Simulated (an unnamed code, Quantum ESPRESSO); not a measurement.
## BiSe (Fm-3m): zone-centre phonons

Aim: the zone-centre modes of BiSe (Fm-3m).

Calculated with Quantum ESPRESSO 7.5; DFT PBEsol, scalar-relativistic, plane waves, PseudoDojo norm-conserving pseudopotentials.

This is a report of a sequence of runs, with most program output left out.

### Step 1. The starting structure

The structure is cubic, space group Fm-3m (No. 225). The conventional cell has a = 5.990 Å, b = 5.990 Å, c = 5.990 Å, α = 90.00°, β = 90.00°, γ = 90.00°. Bi has 6 Se at 3.00 Å nearest. Nearest to Se lie 6 Bi at 3.00 Å. Farther neighbours and most contacts between anions are not listed.

### Step 2. A probe with smearing

A cheap run with smearing and empty bands tells whether the crystal has a gap, which decides between fixed occupations and smearing later on.

Contents of probe.in:

```
 &control
    calculation='scf',
    prefix='x',
    outdir='./tmp',
    pseudo_dir='./pseudo',
    tprnfor=.true.,
    tstress=.true.,
    verbosity='high',
 /
 &system
    ibrav=2,
    celldm(1)=11.31945949,
    nat=2,
    ntyp=2,
    ecutwfc=86.0,
    occupations='smearing',
    smearing='gaussian',
    degauss=0.01,
 /
 &electrons
    conv_thr=1.0d-07,
    mixing_beta=0.7,
    electron_maxstep=100,
 /
ATOMIC_SPECIES
 Bi    208.9804  Bi.upf
 Se     78.9710  Se.upf
ATOMIC_POSITIONS crystal
 Bi     0.000000000   0.000000000   0.000000000
 Se     0.500000000   0.500000000   0.500000000
K_POINTS automatic
 6 6 6 0 0 0
```

On the command line:

```sh
$ OMP_NUM_THREADS=1 mpirun -n 4 pw.x -nk 4 -in probe.in > probe.out
```

Numbers from this step:

| Quantity | Value |
| --- | --- |
| volume per atom | 26.87 Å³ |
| pressure | 2.663 GPa |
| gap on the k-mesh | 0 eV |

No gap opens on this mesh, so smearing is kept; the start stands at 2.7 GPa.

### Step 3. Relaxing the cell and atoms

Frequencies change by per cents with a per cent of volume, so the structure is first brought to rest at this level of theory.

Contents of relax.in:

```
 &control
    calculation='vc-relax',
    prefix='x',
    outdir='./tmp',
    pseudo_dir='./pseudo',
    tprnfor=.true.,
    tstress=.true.,
    forc_conv_thr=2.0d-05,
    etot_conv_thr=1.0d-07,
    nstep=40,
 /
 &system
    ibrav=2,
    celldm(1)=11.31945949,
    nat=2,
    ntyp=2,
    ecutwfc=86.0,
    occupations='smearing',
    smearing='mv',
    degauss=0.02,
 /
 &electrons
    conv_thr=1.0d-11,
    mixing_beta=0.7,
    electron_maxstep=100,
 /
 &ions
 /
 &cell
    press_conv_thr=0.1,
 /
ATOMIC_SPECIES
 Bi    208.9804  Bi.upf
 Se     78.9710  Se.upf
ATOMIC_POSITIONS crystal
 Bi     0.000000000   0.000000000   0.000000000
 Se     0.500000000   0.500000000   0.500000000
K_POINTS automatic
 10 10 10 0 0 0
```

On the command line:

```sh
$ OMP_NUM_THREADS=1 mpirun -n 4 pw.x -nk 4 -in relax.in > relax.out
```

Step by step:

```csv
step,energy less that of the first step (eV),largest force (eV/Å),pressure (GPa),volume (Å³)
1,0.0000,0.0000,2.47,53.73
2,-0.0085,0.0000,1.56,54.41
3,-0.0137,0.0000,0.62,55.16
4,-0.0147,0.0000,0.02,55.68
5,-0.0147,0.0000,0.00,55.70
6,-0.0147,0.0000,0.00,55.70
7,-0.0148,0.0000,0.01,55.70
```

```csv
"conventional cell, symmetrised",before,after,change
a (Å),5.990,6.062,+1.2 %
b (Å),5.990,6.062,+1.2 %
c (Å),5.990,6.062,+1.2 %
volume (Å³/atom),26.87,27.85,+3.7 %
```

The relaxed structure:

```
CELL_PARAMETERS angstrom
-3.03114 0.00000 3.03114
0.00000 3.03114 3.03114
-3.03114 3.03114 0.00000
ATOMIC_POSITIONS crystal
Bi 0.00000 0.00000 0.00000
Se 0.50000 0.50000 0.50000
```

The last row of the table of steps is pw.x's closing run on a basis chosen anew for the final cell, so its energy can jump.

Read from the output:

| Item | Value |
| --- | --- |
| volume per atom | 27.85 Å³ |
| pressure | 0.009 GPa |

The volume changes by +3.7 % from the cell with which this run began.

### Step 4. Self-consistent run for the response

Perturbation theory inherits every error of the wavefunctions, so the threshold is set near the limit of the arithmetic. Smearing stays on, as the first look found no gap above 0.3 eV.

Contents of scf.in:

```
 &control
    calculation='scf',
    prefix='x',
    outdir='./tmp',
    pseudo_dir='./pseudo',
    tprnfor=.true.,
    tstress=.true.,
 /
 &system
    ibrav=2,
    celldm(1)=11.45603273,
    nat=2,
    ntyp=2,
    ecutwfc=86.0,
    occupations='smearing',
    smearing='mv',
    degauss=0.02,
 /
 &electrons
    conv_thr=1.0d-12,
    mixing_beta=0.7,
    electron_maxstep=100,
 /
ATOMIC_SPECIES
 Bi    208.9804  Bi.upf
 Se     78.9710  Se.upf
ATOMIC_POSITIONS crystal
 Bi     0.000000000   0.000000000   0.000000000
 Se     0.500000000   0.500000000   0.500000000
K_POINTS automatic
 10 10 10 0 0 0
```

On the command line:

```sh
$ OMP_NUM_THREADS=1 mpirun -n 4 pw.x -nk 4 -in scf.in > scf.out
```

The cell stands at 0.009 GPa, close enough for phonons.

### Step 5. Zone-centre response

At q = 0 one unit cell holds all displacements; symmetry groups them into irreducible representations that are solved one by one. With smeared occupations no response to a homogeneous field can be asked.

Contents of ph.in:

```
phonons
 &inputph
    prefix='x',
    outdir='./tmp',
    fildyn='g.dyn',
    tr2_ph=1.0d-18,
    alpha_mix(1)=0.4,
    nmix_ph=8,
 /
0.000000000 0.000000000 0.000000000
```

On the command line:

```sh
$ OMP_NUM_THREADS=1 mpirun -n 4 ph.x -nk 4 -in ph.in > ph.out
```

This step gave:

| Quantity | Value |
| --- | --- |
| largest acoustic frequency at the zone centre before the sum rule | -11.08 cm⁻¹ |
| highest optical zone-centre mode (no LO-TO term) | 107.0 cm⁻¹ |
| lowest optical zone-centre mode | 107.0 cm⁻¹ |

The acoustic modes at Γ come out as far as 11.1 cm⁻¹ from zero, where they should vanish, a sizeable error of basis and grid or of the response kernel of this functional.

### Step 6. Zone-centre analysis

A rigid shift of the crystal must cost nothing, but grids and finite bases break this; the acoustic sum rule is imposed before the matrix is diagonalised again.

Contents of dynmat.in:

```
 &input
    fildyn='g.dyn',
    asr='simple',
    fileig='dynmat.eig',
 /
```

On the command line:

```sh
$ dynmat.x -in dynmat.in > dynmat.out
```

Numbers from this step:

```
highest optical zone-centre mode (no LO-TO term) : 108.4 cm⁻¹
lowest optical zone-centre mode                  : 108.4 cm⁻¹
```

Unit eigenvectors of the mass-weighted matrix after the sum rule; no LO-TO term. Modes at Γ, with each element's share of the kinetic energy:

```csv
mode,frequency (cm⁻¹),symmetry,Bi %,Se %
1,0.0,acoustic,73,27
2,0.0,acoustic,73,27
3,0.0,acoustic,73,27
4,108.4,T1u,27,73
5,108.4,T1u,27,73
6,108.4,T1u,27,73
```

Displacements in mode 6 (108.4 cm⁻¹), the largest set to 1:
```
Bi1  0.00  0.00 -0.38
Se2  0.00  0.00  1.00
```

The rule also moves an optical mode by 1.4 cm⁻¹.

### Step 7. Sum rules set otherwise (asr crystal)

The rule can be imposed in more than one way; the choices should agree where the raw error is small.

Contents of dynmat.in:

```
 &input
    fildyn='g.dyn',
    asr='crystal',
    fileig='dynmat.eig',
 /
```

On the command line:

```sh
$ dynmat.x -in dynmat.in > dynmat.out
```

This step gave:

```yaml
highest_optical_zone_centre_mode_no_lo_to_term: 107.7 cm⁻¹
lowest_optical_zone_centre_mode: 107.7 cm⁻¹
```

Zone-centre frequencies as printed; negative means imaginary. Modes:

```csv
mode,frequency (cm⁻¹)
1,0
2,0
3,0
4,107.7
5,107.7
6,107.7
```

Against the first rule no mode moves by more than 0.8 cm⁻¹.

### Step 8. Sum rules set otherwise: a sum rule for molecules or wires on a crystal

This rule also removes rotations, which suits molecules and not a crystal; it is tried to see the harm.

Contents of dynmat.in:

```
 &input
    fildyn='g.dyn',
    asr='zero-dim',
    fileig='dynmat.eig',
 /
```

On the command line:

```sh
$ dynmat.x -in dynmat.in > dynmat.out
```

The run ended normally, but on settings that are not sound.

The fault: a sum rule for molecules or wires on a crystal; 2 optical modes are projected out to zero frequency, as if they were rotations.

For a crystal the rule has to be 'simple' or 'crystal'.

Zone-centre frequencies as printed; negative means imaginary. Modes:

```csv
mode,frequency (cm⁻¹)
1,0
2,0
3,0
4,0
5,0
6,107.7
```

### Step 9. Cross-check with the unnamed code

The same cell goes through another code, with its own cutoff. It uses its own PAW datasets, so the potentials differ. Its k mesh is centred on Γ.

This step: DFT PBEsol, scalar-relativistic, plane waves, PAW (unnamed code).

Contents of input.yaml:

```yaml
crystal:
  lattice:
    - [-3.0311357242, 0.0, 3.0311357242]
    - [0.0, 3.0311357242, 3.0311357242]
    - [-3.0311357242, 3.0311357242, 0.0]
  atoms:
    - { symbol: Bi, position: [0.0, 0.0, 0.0] }
    - { symbol: Se, position: [0.5, 0.5, 0.5] }
kpoints:
  mp_grid: { grid: [10, 10, 10] }
hamiltonian:
  xc: pbesol
scf:
  occupations: { method: cold, width: 0.27211 }
output:
  eigenvalues: true
phonons:
  method: dfpt
```

On the command line:

```sh
$ dft run input.yaml --threads 4 --pin off --max-ram 8192MiB --backend cpu --events-out ev --progress --plain --runs-dir out
```

Wall time 8.4 s (4 threads); peak memory 0.64 GiB.

Read from the output:

```yaml
sum_rule_residual_before_enforcement: 1.82e-5 eV/Å²
highest_optical_zone_centre_mode_no_lo_to_term: 107.1 cm⁻¹
lowest_optical_zone_centre_mode: 107.1 cm⁻¹
```

### Step 10. Side by side: QE PseudoDojo and the unnamed code, PAW

Worked out from the results:

```
root-mean-square difference : 1.32 cm⁻¹
largest difference          : 1.32 cm⁻¹
```

Frequencies side by side, by row:

```csv
q (reciprocal lattice),mode,QE PseudoDojo (cm⁻¹),"unnamed code, PAW (cm⁻¹)"
0 0 0,1,0,0
0 0 0,2,0,0
0 0 0,3,0,0
0 0 0,4,108.4,107.1
0 0 0,5,108.4,107.1
0 0 0,6,108.4,107.1
```

At the zone centre the largest difference (acoustic modes at Γ apart) is 1 % of the highest mode.

### Step 11. Results

* space group after relaxation: Fm-3m
* volume per atom: 27.8 Å³
* highest optical zone-centre mode (no LO-TO term): 108.4 cm⁻¹
* imaginary optical modes at the zone centre (no q mesh in this session): none
* largest difference from the unnamed code, PAW: 1.32 cm⁻¹

What this shows: At the PBEsol level the optical modes of BiSe (Fm-3m) at the zone centre lie at 108 cm⁻¹. QE PseudoDojo and the unnamed code, PAW differ by 1.3 cm⁻¹ in the root mean square and by 1.3 cm⁻¹ at most, 1.2 % of the highest mode compared (acoustic modes at Γ left out); the two use different potentials, and the cell was not relaxed for the second set. These are harmonic frequencies at zero temperature: anharmonic shifts and linewidths and thermal expansion are left out. Spin-orbit coupling is left out, which can matter for the heavy elements here. In a metal the frequencies hang on the k mesh and the smearing, most of all near Kohn anomalies. The runs are without spin polarisation, although the cell has an odd electron count or an open d or f shell, so a magnetic state was not tested.

[Host names and launcher messages were left out of these logs when they were recorded.]

[Logs are printed without paths, hosts, clocks, repeated set-up lines and the standing remarks that a program may print on its own settings, such as how far it seeks lower states.]

[Hosts, paths, dates, database ids (printed as entryN), source tags and the programs' standing remarks are cut or masked in the printed files.]
